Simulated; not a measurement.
# NiBi: parallel and opposed starts

Aim: find out whether NiBi carries moments, and which collinear order costs least.

Main program and level: unnamed code; PBEsol; plane-wave spin-polarised DFT, collinear, PAW, self-consistent single point; PAW set soft_1.

The database entry behind the starting cell lists a pressure of 36.8 GPa, so it need not match the best structure at ambient conditions.

**1. Starting point**

The structure is orthorhombic, space group Cmcm (No. 63). Conventional cell: a = 3.387 Å, b = 9.408 Å, c = 3.759 Å, α = 90.00°, β = 90.00°, γ = 90.00°. Nearest to Ni lie 2 Ni at 2.39 Å and 7 Bi at 2.60 to 2.68 Å. Nearest to Bi lie 7 Ni at 2.60 to 2.68 Å. Farther neighbours are not listed.

Structure file:

```cif
data_structure
_symmetry_space_group_name_H-M 'Cmcm'
_symmetry_Int_Tables_number 63
_cell_length_a 3.3873
_cell_length_b 9.4079
_cell_length_c 3.7587
_cell_angle_alpha 90.000
_cell_angle_beta 90.000
_cell_angle_gamma 90.000
_cell_volume 119.78
loop_
_atom_site_label
_atom_site_type_symbol
_atom_site_symmetry_multiplicity
_atom_site_Wyckoff_symbol
_atom_site_fract_x
_atom_site_fract_y
_atom_site_fract_z
_atom_site_occupancy
Ni1 Ni 4 c 0.50000 0.92120 0.25000 1
Bi1 Bi 4 c 0.50000 0.64140 0.25000 1
```

**2. Run 1 (ferro ++)**

A self-consistent run from these starting moments shows which magnetic state they lead to.

All moments start parallel, the simplest order.

File input.yaml:

```yaml
crystal:
  lattice:
    - [1.69365, -4.70395, 0.0]
    - [1.69365, 4.70395, 0.0]
    - [0.0, 0.0, 3.7587]
  atoms:
    - { symbol: Ni, position: [0.5788, 0.4212, 0.25], spin: 1.0 }
    - { symbol: Ni, position: [0.4212, 0.5788, 0.75], spin: 1.0 }
    - { symbol: Bi, position: [0.8586, 0.1414, 0.25] }
    - { symbol: Bi, position: [0.1414, 0.8586, 0.75] }
magnetization:
  spin_polarized: true
kpoints:
  mp_grid: { grid: [12, 12, 10] }
hamiltonian:
  xc: pbesol
  pseudopotentials: { kind: paw, paw: { folder: soft_1 }, xc_functional: pbe }
scf:
  occupations: { method: fermi_dirac, width: 0.1 }
  lower_state_search: "off"
checkpoint:
  write: ground.run
  compress: false
  write_wavefunctions: false
  write_every: 100000
```

Launch:

```sh
$ dft run input.yaml --threads 4 --pin off --max-ram 8192MiB --backend cpu --events-out ev --progress --plain --runs-dir out
```

Numbers of over 12 decimals in the logs are rounded to 6 here.

The program printed:

```text
Engine: dft, x86_64-unknown-linux-gnu
Pseudopotentials: kind: paw
Pseudopotential: Ni, paw, valence charge 18, recommended cutoff 420 eV (normal), soft_1/Ni.paw
Pseudopotential: Bi, paw, valence charge 15, recommended cutoff 420 eV (normal), soft_1/Bi.paw
Functional definition: PBEsol
  exchange = pbesol_x
  correlation = pbesol_c
Crystal: 4 atoms, lattice volume = 59.890 Å³
Basis set: ecut = 420 eV, 1183 PW (Γ)
Bands: 41, of which v1, the nominal top of the filled ones, is band 33 counted from 1 (32 counted from 0)
Symmetry: 8 space group operations
Space group: Cmcm (ITA 63), of the structure as read, at distance tolerance 3.9e-5 Å
Magnetic group: BNS 63.457 (UNI 555), of the structure as read, at distance tolerance 3.9e-5 Å
k-points: 258 of 1440
Non-local potential: Ni, projectors of the file, l = 0: 3, l = 1: 2, l = 2: 3, l = 3: 1
Non-local potential: Bi, projectors of the file, l = 0: 2, l = 1: 2, l = 2: 2, l = 3: 1
PAW form: soft (Blöchl's): semilocal exchange-correlation on the pseudo side does not see the compensation charge
PAW frozen core: Ni, regenerated for the run's functional, and the local potential with it (the file was generated under x = pbe(κ = 0.804, μ = 0.219515), c = pbe(β = 0.066725))
PAW frozen core: Bi, regenerated for the run's functional, and the local potential with it (the file was generated under x = pbe(κ = 0.804, μ = 0.219515), c = pbe(β = 0.066725))
PAW one-centre angular grid: Ni, 590 points (default); XC on 64 Gauss nodes
PAW one-centre angular grid: Bi, 590 points (default); XC on 64 Gauss nodes
Initial density: superposition of atomic densities (chi_scale 0.1, normalization cell)
Starting moments: Σ|m| = 2 μB on 2 of 4 sites
Initial wavefunctions: pseudopotential atomic-orbital guess
Functional: x = pbesol(κ = 0.804, μ = 0.123457), c = pbesol(β = 0.046)
SCF iter   1: F=—  HF=-36100.652622 eV  |F-HF|=—  |Δ(HF+E_count)|=         —  Δρ=1.61e-1 (↑2.67e-2 ↓1.61e-1)  dr2=1.96e1  dr2_m=2.90e0  M=0.191 μB ∫|m|=0.312 μB  β_m=0.30  ethr=3.10e-3  ⟨swp⟩=7.9  Hψ=89931  notcnv=0  defer=79
preconditioner: auto → Kerker (q_TF=auto, 2.773 Å⁻¹)  [metal: Δε(μ)=0.013 eV  Ē_g=17.101 eV  σ=0.100 eV  W_gap=0.03  n_scr=26 (ndim 8)  ℏωp=33.9 eV  f_vac=0.000  D(μ)=1.24/eV (n_scr^D=4)]
spin=Collinear: Kerker preconditioning applied to the charge; magnetization (m = ρ↑ − ρ↓) channel mixes plain (no charge-response kernel on spin).
SCF iter   2: F=—  HF=-36098.510238 eV  |F-HF|=—  |Δ(HF+E_count)|=    2.14e0  Δρ=6.07e-2 (↑6.07e-2 ↓4.40e-2)  dr2=2.10e0  dr2_m=1.22e0  M=0.265 μB ∫|m|=0.394 μB  β_m=0.30  ethr=3.10e-3  ⟨swp⟩=3.0  Hψ=48515  notcnv=0  defer=881
SCF iter   3: F=—  HF=-36098.124428 eV  |F-HF|=—  |Δ(HF+E_count)|=   3.86e-1  Δρ=4.76e-2 (↑3.34e-2 ↓4.76e-2)  dr2=1.94e0  dr2_m=7.62e-1  M=0.191 μB ∫|m|=0.308 μB  β_m=0.30  ethr=3.10e-3  ⟨swp⟩=2.5  Hψ=31220  notcnv=0  defer=827
SCF iter   4: F=—  HF=-36097.692729 eV  |F-HF|=—  |Δ(HF+E_count)|=   4.32e-1  Δρ=5.04e-2 (↑5.04e-2 ↓6.36e-3)  dr2=1.19e0  dr2_m=3.37e-1  M=0.229 μB ∫|m|=0.333 μB  β_m=0.30  ethr=2.94e-3  ⟨swp⟩=3.1  Hψ=34030  notcnv=0  defer=827
SCF iter   5: F=—  HF=-36097.644218 eV  |F-HF|=—  |Δ(HF+E_count)|=   4.85e-2  Δρ=2.78e-2 (↑2.78e-2 ↓1.55e-2)  dr2=7.48e-2  dr2_m=2.52e-1  M=0.156 μB ∫|m|=0.250 μB  β_m=0.30  ethr=1.81e-3  ⟨swp⟩=2.1  Hψ=28256  notcnv=0  defer=798
SCF iter   6: F=—  HF=-36097.655489 eV  |F-HF|=—  |Δ(HF+E_count)|=   1.13e-2  Δρ=2.17e-2 (↑2.17e-2 ↓1.24e-2)  dr2=6.29e-2  dr2_m=1.58e-1  M=0.126 μB ∫|m|=0.208 μB  β_m=0.30  ethr=1.13e-4  ⟨swp⟩=2.0  Hψ=38717  notcnv=0  defer=798
SCF iter   7: F=—  HF=-36097.649837 eV  |F-HF|=—  |Δ(HF+E_count)|=   5.65e-3  Δρ=1.84e-2 (↑9.86e-3 ↓1.84e-2)  dr2=2.69e-2  dr2_m=1.08e-1  M=0.092 μB ∫|m|=0.163 μB  β_m=0.30  ethr=9.53e-5  ⟨swp⟩=2.0  Hψ=28157  notcnv=0  defer=798
Mixer restart at iter 7: flushing history
spin-set hold released at iteration 7 (site moments contracting): the magnetisation degrees of freedom join the quasi-Newton model from the next iteration; the mixer history was flushed
SCF iter   8: F=—  HF=-36097.662068 eV  |F-HF|=—  |Δ(HF+E_count)|=   1.22e-2  Δρ=1.31e-2 (↑9.30e-3 ↓1.31e-2)  dr2=6.26e-3  dr2_m=6.88e-2  M=0.074 μB ∫|m|=0.134 μB  β_m=0.65  ethr=4.08e-5  ⟨swp⟩=1.9  Hψ=27636  notcnv=0  defer=797
SCF iter   9: F=—  HF=-36097.697886 eV  |F-HF|=—  |Δ(HF+E_count)|=   3.58e-2  Δρ=1.24e-2 (↑7.64e-3 ↓1.24e-2)  dr2=1.54e-1  dr2_m=3.14e-3  M=0.012 μB ∫|m|=0.032 μB  β_m=0.48  ethr=9.48e-6  ⟨swp⟩=2.4  Hψ=41831  notcnv=0  defer=797
SCF iter  10: F=—  HF=-36097.676079 eV  |F-HF|=—  |Δ(HF+E_count)|=   2.18e-2  Δρ=1.29e-3 (↑1.29e-3 ↓6.64e-4)  dr2=6.67e-4  dr2_m=8.08e-5  M=-0.000 μB ∫|m|=0.010 μB  β_m=0.74  ethr=9.48e-6  ⟨swp⟩=2.4  Hψ=43650  notcnv=0  defer=802
SCF iter  11: F=—  HF=-36097.677397 eV  |F-HF|=—  |Δ(HF+E_count)|=   1.32e-3  Δρ=1.73e-3 (↑1.73e-3 ↓1.33e-3)  dr2=3.29e-3  dr2_m=2.39e-5  M=0.000 μB ∫|m|=0.005 μB  β_m=0.87  ethr=1.01e-6  ⟨swp⟩=2.0  Hψ=39928  notcnv=0  defer=804
SCF iter  12: F=—  HF=-36097.677436 eV  |F-HF|=—  |Δ(HF+E_count)|=   3.96e-5  Δρ=9.73e-4 (↑9.73e-4 ↓7.89e-4)  dr2=1.26e-3  dr2_m=4.66e-6  M=0.001 μB ∫|m|=0.001 μB  β_m=0.82  ethr=1.01e-6  ⟨swp⟩=2.1  Hψ=26476  notcnv=0  defer=804
SCF iter  13: F=—  HF=-36097.677276 eV  |F-HF|=—  |Δ(HF+E_count)|=   1.60e-4  Δρ=4.73e-5 (↑3.43e-5 ↓4.73e-5)  dr2=2.54e-6  dr2_m=6.51e-8  M=-0.000 μB ∫|m|=0.000 μB  β_m=0.89  ethr=1.01e-6  ⟨swp⟩=2.0  Hψ=25747  notcnv=0  defer=804
SCF iter  14: F=—  HF=-36097.677269 eV  |F-HF|=—  |Δ(HF+E_count)|=   6.70e-6  Δρ=1.56e-5 (↑1.00e-5 ↓1.56e-5)  dr2=3.62e-7  dr2_m=9.43e-9  M=-0.000 μB ∫|m|=0.000 μB  β_m=0.94  ethr=3.84e-9  ⟨swp⟩=2.1  Hψ=26859  notcnv=0  defer=804
iter 15 did not close the SCF: its close was put off for a magnetic moment that had not settled (scf_convergence_deferred on its scf_iter line)
SCF iter  15: F=-36097.677269 eV  HF=-36097.677269 eV  |F-HF|=9.74e-9  |Δ(HF+E_count)|=   3.65e-8  Δρ=2.28e-6 (↑2.28e-6 ↓1.55e-6)  dr2=1.32e-8  dr2_m=2.29e-10  M=0.000 μB ∫|m|=0.000 μB  β_m=0.97  ethr=1.52e-10  ⟨swp⟩=2.6  Hψ=47123  notcnv=0
iter 16 did not close the SCF: its close was put off for a magnetic moment that had not settled (scf_convergence_deferred on its scf_iter line)
SCF iter  16: F=-36097.677269 eV  HF=-36097.677269 eV  |F-HF|=6.55e-11  |Δ(HF+E_count)|=   2.27e-9  Δρ=4.93e-7 (↑4.93e-7 ↓3.22e-7)  dr2=1.67e-10  dr2_m=7.38e-11  M=-0.000 μB ∫|m|=0.000 μB  β_m=0.99  ethr=2.00e-11  ⟨swp⟩=1.5  Hψ=50931  notcnv=0
SCF iter  17: F=-36097.677269 eV  HF=-36097.677269 eV  |F-HF|=1.46e-11  |Δ(HF+E_count)|=  1.46e-11  Δρ=5.21e-8 (↑5.21e-8 ↓4.97e-8)  dr2=1.73e-12  dr2_m=2.84e-13  M=-0.000 μB ∫|m|=0.000 μB  ethr=1.00e-12  ⟨swp⟩=1.4  Hψ=52358  notcnv=0
WARN: the starting moments were not kept: the SCF closed with an absolute magnetisation of 5.5e-7 μB, where they sum to 2 μB in size (2 sites). That is at most 0.1 of that sum. Measured as dr2_m measures the in/out step, that magnetisation stands 8.5e-14 eV from none, at or under the dr2_threshold of 1.0e-7 eV: it is no larger than a step whose dr2_m would equal this threshold. The system may hold no moment; this SCF [...]
SCF 1 converged in 17 iterations: F = -36097.677269 eV  dr2 = 1.73e-12
  greatest PAW one-centre occupation: 1.001 electrons in one spin orbital (limit 2), on the Ni atom at site 1 (counted from 0), in its partial waves of l = 1
SCF converged after 17 iterations
Magnetization: -0.0000 μB (33.0000 up, 33.0000 down)
Absolute magnetization: 0.0000 μB (∫|ρ↑−ρ↓|, with the PAW one-centre terms)
Spin contamination: 0.0000 ħ² per cell (⟨S²⟩ above its minimum at these occupations)
Per-site moments (μB) at R_I (Å): [(-6.387112326421876e-8, 0.987445), (-6.38711231385625e-8, 0.987445), (-1.2008693384265238e-8, 1.071488), (-1.2008693413812887e-8, 1.071488)]
Free energy (F): -36097.677269 eV
Harris-Foulkes:  -36097.677269 eV  (|F-HF|=1.46e-11)
Internal energy: -36097.623259 eV  (E = F + TS)
E sigma→0 (E₀):  -36097.650264 eV
Entropy (-TS):   -0.054010 eV (-13.502 meV/atom)
Fermi energy:    20.312234 eV
--- Per-component energies (eV) ---
  E_band       = -429.106876
  E_kinetic    = 1219.605691
  E_local      = -8333.702618  (includes V_loc(G=0)·N_el)
  E_nonlocal   = 598.474212
  E_hartree    = 4231.261820
  E_xc         = -533.295347
  E_vxc        = -563.799061  (∫ρ·V_xc dr)
  E_paw        = -24278.974012  (= ΣΔE_a)
  E_vpaw       = -1812.210958  (= ΣTr[D̂ρ^β])
  E_aug_tail   = 0.002174  (compensation charges beyond the density's cutoff)
  E_ewald      = -9001.569346
  E_core_change = 0.574167  (= ΣΔE_core)
  E_smearing   = -0.054010  (= −TS)
  E_closure    = -0.000000  (closes the sum)
  Σ components = -36097.677269   (vs F -36097.677269, Δ=0.00e0)
```

Run time: 28 s. Hardware: 4 threads of Intel Xeon Platinum 8259CL at 2.50GHz (Skylake/Cascade Lake), shared host; peak memory 1 GiB; 95 s of CPU time.

In the SCF lines HF is the Harris–Foulkes energy and dr2 the Hartree energy of the density residual, in eV; the loop may stop once dr2 is under the threshold and the program's other checks hold. Hψ counts applications of the Hamiltonian.

The site moment vanishes on all atoms.

The run ends non-magnetic by the rule used here (no moment over 0.15 μB; the largest is 0.000).

**3. Order 2, typed as antiferro +−**

Now an order with opposed moments, at the same cutoff and smearing.

Edit input.yaml of step 2 so:

```diff
@@ -7,3 +7,3 @@
     - { symbol: Ni, position: [0.5788, 0.4212, 0.25], spin: 1.0 }
-    - { symbol: Ni, position: [0.4212, 0.5788, 0.75], spin: 1.0 }
+    - { symbol: Ni, position: [0.4212, 0.5788, 0.75], spin: -1.0 }
     - { symbol: Bi, position: [0.8586, 0.1414, 0.25] }
@@ -25 +25,6 @@
   write_every: 100000
+output:
+  write_density: true
+  write_potential: true
+  elf: true
+  volumetric_format: npy
```

The program printed:

```text
[...]
Crystal: 4 atoms, lattice volume = 59.890 Å³
Basis set: ecut = 420 eV, 1183 PW (Γ)
Bands: 41, of which v1, the nominal top of the filled ones, is band 33 counted from 1 (32 counted from 0)
Symmetry: 4 space group operations
[...]
k-points: 258 of 1440 (time reversal used)
[...]
Starting moments: Σ|m| = 2 μB on 2 of 4 sites
Starting magnetic order: antiferromagnet; an inversion exchanges its spin sublattices: spin-degenerate at every k-point
[...]
SCF iter   1: F=—  HF=-36100.665159 eV  |F-HF|=—  |Δ(HF+E_count)|=         —  Δρ=1.14e-1 (↑1.14e-1 ↓1.14e-1)  dr2=1.96e1  dr2_m=2.80e0  M=0.000 μB ∫|m|=0.311 μB  β_m=0.30  ethr=3.10e-3  ⟨swp⟩=6.7  Hψ=86356  notcnv=0  defer=286
[...]
SCF iter  16: F=-36097.677269 eV  HF=-36097.677269 eV  |F-HF|=1.10e-8  |Δ(HF+E_count)|=   3.33e-8  Δρ=2.39e-6 (↑2.39e-6 ↓2.32e-6)  dr2=1.81e-8  dr2_m=1.32e-11  M=0.000 μB ∫|m|=0.000 μB  ethr=1.52e-10  ⟨swp⟩=8.3  Hψ=79007  notcnv=0
[...]
SCF 1 converged in 16 iterations: F = -36097.677269 eV  dr2 = 1.81e-8
[...]
SCF converged after 16 iterations
Magnetization: 0.0000 μB (33.0000 up, 33.0000 down)
Absolute magnetization: 0.0000 μB (∫|ρ↑−ρ↓|, with the PAW one-centre terms)
[...]
Per-site moments (μB) at R_I (Å): [(-2.0615014662209086e-7, 0.987445), (9.084346305401182e-7, 0.987445), (4.264891123155363e-9, 1.071488), (-1.7009190430878506e-9, 1.071488)]
Free energy (F): -36097.677269 eV
[...]
Internal energy: -36097.623259 eV  (E = F + TS)
E sigma→0 (E₀):  -36097.650264 eV
Entropy (-TS):   -0.054010 eV (-13.502 meV/atom)
Fermi energy:    20.312233 eV
[...]
--- Band table (eV; the first three rows and the last of 516) ---
  k-point 0 ↑: bands = [... 29 lower, 18.4330, 18.6101, 19.2165, 20.8942, 21.7242, 22.5863, 23.9049, 25.0089, ... 4 higher]
  k-point 1 ↑: bands = [... 29 lower, 18.4609, 18.5437, 19.1628, 21.3660, 21.9858, 22.6930, 22.9781, 24.8202, ... 4 higher]
  k-point 2 ↑: bands = [... 29 lower, 18.4375, 18.4558, 19.0152, 21.7164, 21.7210, 22.6558, 23.0202, 24.9188, ... 4 higher]
  k-point 257 ↓: bands = [... 29 lower, 18.4035, 18.9825, 18.9825, 23.6085, 23.6085, 24.6990, 24.6990, 26.1839, ... 4 higher]
```

Elapsed: 46 s, on 4 threads; peak memory 1.1 GiB.

The site moment vanishes on all atoms.

The run ends non-magnetic by the rule used here (no moment over 0.15 μB; the largest is 0.000).

Valence density in the bc plane of the conventional cell at fractional x = 0.000, with atoms of Ni and Bi within 0.2 Å of it. It is the smooth field of the valence electrons, not physical close to the nuclei.

Values in e/Å³, 6 rows by 16 columns, each cell a mean:
```
 0  0  0  0  0  0  0  0  2  8  1  0  1  4  3  1
 0  0  0  0  0  0  0  0  9 37  4  0  2  7  6  1
 0  0  0  0  0  0  0  0  1  3  1  0  1  2  2  0
 0  2  4  2  0  1  6  5  0  0  0  0  0  0  0  0
 1  4  7  3  0  1 29 19  1  0  0  0  0  0  0  0
 0  1  3  1  0  0  3  2  0  0  0  0  0  0  0  0
```
Columns run along b (9.4 Å), rows up along c (3.8 Å), edges of the conventional cell, whose origin can differ from the input's. Atoms in or near the plane, at fractional coordinates: Ni at (0.42, 0.25), Ni at (0.58, 0.75), Bi at (0.14, 0.25), Bi at (0.86, 0.75).

ELF in the bc plane of the conventional cell at fractional x = 0.000, with atoms of Ni and Bi within 0.2 Å of it. It is the smooth field of the valence electrons, not physical close to the nuclei.

Ten even steps from '0' (0.08) to '9' (0.91), each cell a mean:
```
12233211111111221123332232
11121000011212684123310123
11111000011112895123200023
11222100112211452123321132
12333321111111111122333332
12322332112211211111233321
23100233126731121100012211
23100133138951111100001111
23211233114521121100122211
12333332111111111111233321
```
Columns run along b (9.4 Å), rows up along c (3.8 Å), edges of the conventional cell, whose origin can differ from the input's. Atoms in or near the plane, at fractional coordinates: Ni at (0.42, 0.25), Ni at (0.58, 0.75), Bi at (0.14, 0.25), Bi at (0.86, 0.75).

**4. Outcome**

```
lowest state found        : non-magnetic
starts that kept a moment : 0 of 2
```

In words: None of the 2 starts keeps a moment, so these runs find no magnetism at this level; orders in larger cells may still exist. The runs' energies spread over under 0.001 meV an atom.

**Limits.** Only free energies at a smearing of 0.1 eV are compared; with states at the Fermi level the differences shift at zero width. Only 1 distinct collinear end states were compared; further patterns, canted and longer-period orders are not in the ranking. The cell is a database entry; whether it is the phase that this substance takes at low temperature was not checked, so the results belong to this structure alone. The program's own search for lower states was off in the run that this rests on.

[Logs and program files are shortened in this print: banners, set-up blocks, solver, clock and traceback lines can be left out without a mark of their own.]

[Logs are printed without paths, hosts, clocks, repeated set-up lines and the standing remarks that a program may print on its own settings, such as how far it seeks lower states.]

[Hosts, paths, dates, database ids (printed as entryN), source tags and the programs' standing remarks are cut or masked in the printed files.]

[Where a cell is said to come from a database of computed structures, the database is the Materials Project.]
